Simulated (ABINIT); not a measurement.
# Be2C (Fm-3m): G0W0 in ABINIT against the screening cutoff in the self-energy, part 2 of 2

Wanted: the cheapest screening cutoff in the self-energy that holds the gap of Be2C (Fm-3m).

ABINIT 10.8.3; PBE and many-body steps on it, plane waves. Known limits of the many-body steps: not at the basis limit; coarse k mesh.

So far. Step 2 (Screening, 4×4×4 mesh, 66 bands, screening to 217.7 eV): Local fields lower ε∞ by 8 %. On a Γ-centred mesh this coarse the value itself is usually too large, while a short band sum pulls it down. Step 5 (2.8 Ha): The gap on the mesh goes from 1.17 eV to 1.54 eV, a correction of +0.37 eV.

The database entry behind the starting cell differs from later determinations by our own check (0.1 to 0.3 % short, probably kX units), so it need not match the best structure at ambient conditions.

### 6. 4 Ha

Level of this step: G0W0 on PBE, plane waves, norm-conserving pseudopotentials (ABINIT).

File run.abi:

```
acell 3*1.0 Angstrom
rprim 
  -0.000000000000 2.165000000000 2.165000000000
  2.165000000000 0.000000000000 2.165000000000
  2.165000000000 2.165000000000 -0.000000000000
ntypat 2
znucl 4 6
natom 3
typat 1 1 2
xred 
  0.250000000000 0.250000000000 0.250000000000
  0.750000000000 0.750000000000 0.750000000000
  0.000000000000 0.000000000000 0.000000000000
pp_dirpath "pseudos"
pseudos "Be.upf, C.upf"
ecut 38
ngkpt 4 4 4
nshiftk 1
shiftk 0 0 0
kptopt 1
chksymbreak 0
istwfk *1
occopt 1
irdwfk 1
optdriver 4
nband 66
gwcalctyp 0
ecutsigx 38
symsigma 1
nkptgw 2
kptgw 
  0.0000000000 0.0000000000 0.0000000000
  0.5000000000 0.5000000000 0.0000000000
bdgw 
  4 9
  5 8
ecuteps 4
irdscr 1
ppmodel 1
indata_prefix "in"
outdata_prefix "out"
tmpdata_prefix "tmp"
```

Launch:

```
$ OMP_NUM_THREADS=1 mpirun -n 4 abinit run.abi > log
```

The log of the run:

```text
.Version 10.8.3 of ABINIT. v10.8.2 released Aug 2026.

 Symmetries : space group Fm -3 m (#225); Bravais cF (face-center cubic)
[... echo of the input left out ...]
== DATASET  1 ==================================================================
-   mpi_nproc: 4, omp_nthreads: 1 (-1 if OMP is not activated)

--- !DatasetInfo
iteration_state: {dtset: 1, }
dimensions: {natom: 3, nkpt: 8, mband: 66, nsppol: 1, nspinor: 1, nspden: 1, mpw: 1540, }
cutoff_energies: {ecut:  38.0, pawecutdg:  -1.0, }
[...]
Band     E0 <VxcDFT>   SigX SigC(E0)      Z dSigC/dE  Sig(E)    E-E0       E
[...]
7   9.189 -11.110  -6.719  -4.059   0.827  -0.210 -10.836   0.274   9.464
        8  13.803 -12.523  -6.887  -4.892   0.819  -0.221 -11.914   0.610  14.412

== END DATASET(S) ==============================================================
================================================================================

 -outvars: echo values of variables after computation  --------
           etotal      0.0000000000E+00
            nband          66
             nkpt           8
          spgroup         225
 [... the other variables as echoed above ...]

 Calculation completed.
```

Elapsed: 2.2 s, on 4 MPI ranks of Arm Neoverse V2, shared host; peak memory 0.12 GiB; 8.4 s of CPU time.

Numbers from this step:

```yaml
g0w0_gap_on_the_points_computed: 1.725 eV
starting_gap_on_the_mesh: 1.174 eV
k_of_the_valence_top: 0, 0, 0
k_of_the_conduction_bottom: 0.5, 0.5, 0
least_direct_g0w0_gap_on_the_computed_points: 5.125 eV
```

Against the run before, the gap moves by +0.184 eV.

### 7. 6 Ha

Changes to run.abi since step 6:

```diff
@@ -36,3 +36,3 @@
   5 8
-ecuteps 4
+ecuteps 6
 irdscr 1
```

The log of the run:

```text
.Version 10.8.3 of ABINIT. v10.8.2 released Aug 2026.

 Symmetries : space group Fm -3 m (#225); Bravais cF (face-center cubic)
[... echo of the input left out ...]
== DATASET  1 ==================================================================
-   mpi_nproc: 4, omp_nthreads: 1 (-1 if OMP is not activated)

--- !DatasetInfo
iteration_state: {dtset: 1, }
dimensions: {natom: 3, nkpt: 8, mband: 66, nsppol: 1, nspinor: 1, nspden: 1, mpw: 1540, }
cutoff_energies: {ecut:  38.0, pawecutdg:  -1.0, }
[...]
Band     E0 <VxcDFT>   SigX SigC(E0)      Z dSigC/dE  Sig(E)    E-E0       E
[...]
7   9.189 -11.110  -6.719  -4.076   0.826  -0.211 -10.850   0.260   9.449
        8  13.803 -12.523  -6.887  -4.903   0.819  -0.221 -11.923   0.600  14.403

== END DATASET(S) ==============================================================
================================================================================

 -outvars: echo values of variables after computation  --------
           etotal      0.0000000000E+00
            nband          66
             nkpt           8
          spgroup         225
 [... the other variables as echoed above ...]

 Calculation completed.
```

The job ended after 2.8 s (4 MPI ranks; peak memory 0.12 GiB; 11 s of CPU time).

Numbers from this step:

- G0W0 gap on the points computed: 1.765 eV
- starting gap on the mesh: 1.174 eV
- k of the valence top: 0, 0, 0
- k of the conduction bottom: 0.5, 0.5, 0
- least direct G0W0 gap on the computed points: 5.170 eV

Against the run before, the gap moves by +0.040 eV.

### 8. 8 Ha

Changes to run.abi since step 7:

```diff
@@ -36,3 +36,3 @@
   5 8
-ecuteps 6
+ecuteps 8
 irdscr 1
```

The log of the run:

```text
.Version 10.8.3 of ABINIT. v10.8.2 released Aug 2026.

 Symmetries : space group Fm -3 m (#225); Bravais cF (face-center cubic)
[... echo of the input left out ...]
== DATASET  1 ==================================================================
-   mpi_nproc: 4, omp_nthreads: 1 (-1 if OMP is not activated)

--- !DatasetInfo
iteration_state: {dtset: 1, }
dimensions: {natom: 3, nkpt: 8, mband: 66, nsppol: 1, nspinor: 1, nspden: 1, mpw: 1540, }
cutoff_energies: {ecut:  38.0, pawecutdg:  -1.0, }
[...]
Band     E0 <VxcDFT>   SigX SigC(E0)      Z dSigC/dE  Sig(E)    E-E0       E
[...]
7   9.189 -11.110  -6.719  -4.083   0.826  -0.211 -10.856   0.254   9.444
        8  13.803 -12.523  -6.887  -4.900   0.819  -0.221 -11.920   0.603  14.405

== END DATASET(S) ==============================================================
================================================================================

 -outvars: echo values of variables after computation  --------
           etotal      0.0000000000E+00
            nband          66
             nkpt           8
          spgroup         225
 [... the other variables as echoed above ...]

 Calculation completed.
```

Elapsed: 3.7 s, on 4 MPI ranks; peak memory 0.48 GiB; 15 s of CPU time.

Numbers from this step:

```
G0W0 gap on the points computed              : 1.774 eV
starting gap on the mesh                     : 1.174 eV
k of the valence top                         : 0, 0, 0
k of the conduction bottom                   : 0.5, 0.5, 0
least direct G0W0 gap on the computed points : 5.186 eV
```

Against the run before, the gap moves by +0.009 eV.

### 9. Side by side

Times are wall times on 4 MPI ranks of Arm Neoverse V2, shared host, good to a factor of about two. A run's time includes the screening step that it read.

| run | mesh | bands | screening cutoff (eV) | DFT gap (eV) | gap on the mesh (eV) | direct (eV) | ε∞ used | time |
| --- | --- | --- | --- | --- | --- | --- | --- | --- |
| 0.8 Ha | 4×4×4 | 66 | 21.8 | 1.174 | 2.018 | 5.720 | 8.27 | 7.2 s |
| 1.6 Ha | 4×4×4 | 66 | 43.5 | 1.174 | 1.481 | 4.961 | 8.27 | 7.2 s |
| 2.8 Ha | 4×4×4 | 66 | 76.2 | 1.174 | 1.541 | 4.991 | 8.27 | 7.4 s |
| 4 Ha | 4×4×4 | 66 | 108.8 | 1.174 | 1.725 | 5.125 | 8.27 | 7.6 s |
| 6 Ha | 4×4×4 | 66 | 163.3 | 1.174 | 1.765 | 5.170 | 8.27 | 8.2 s |
| 8 Ha | 4×4×4 | 66 | 217.7 | 1.174 | 1.774 | 5.186 | 8.27 | 9.1 s |

### 10. What came out

```yaml
0p8_ha: 2.018 eV
1p6_ha: 1.481 eV
2p8_ha: 1.541 eV
4_ha: 1.725 eV
6_ha: 1.765 eV
8_ha: 1.774 eV
known_limits: not at the basis limit; coarse k mesh
```

**Reading.** The setting moved: screening cutoff in the self-energy. From 0.8 Ha to 8 Ha the gap moves by −0.24 eV, not steadily: it passes through 1.48 eV. It holds to 0.03 eV from 6 Ha on. Bands and screening cutoff are coupled, so a series along one setting does not show full convergence. Bands and cutoff are finite, so the gap is not at the basis limit. The miss can reach some tenths of an eV and take either sign; the mesh is an error of its own. In the G0W0 runs levels were corrected at 2 k points alone, so a gap called «on the mesh» is the least over those, and an edge elsewhere would be missed. The 4×4×4 mesh is coarse for this cell, which bears on the long-range parts of exchange and screening.

[Paths, hosts, dates, memory and timing lines, banners, echoed tables and standing remarks are left out of the program output.]

[Logs are printed without paths, hosts, clocks, repeated set-up lines and the standing remarks that a program may print on its own settings, such as how far it seeks lower states.]

[Runs of the session that timed out or met a known fault of the program may be left out.]

[Hosts, paths, dates, database ids (printed as entryN), source tags and the programs' standing remarks are cut or masked in the printed files.]

[G0W0 gaps are taken among the corrected bands and points alone; a level outside them can change the order at an edge.]

[Where the unnamed code stands beside ABINIT at settings called matched, ABINIT's density can come from a denser mesh and the files from another edition; pairs whose starting gaps differed by over 0.03 eV were left out, so agreement reads better than it is.]
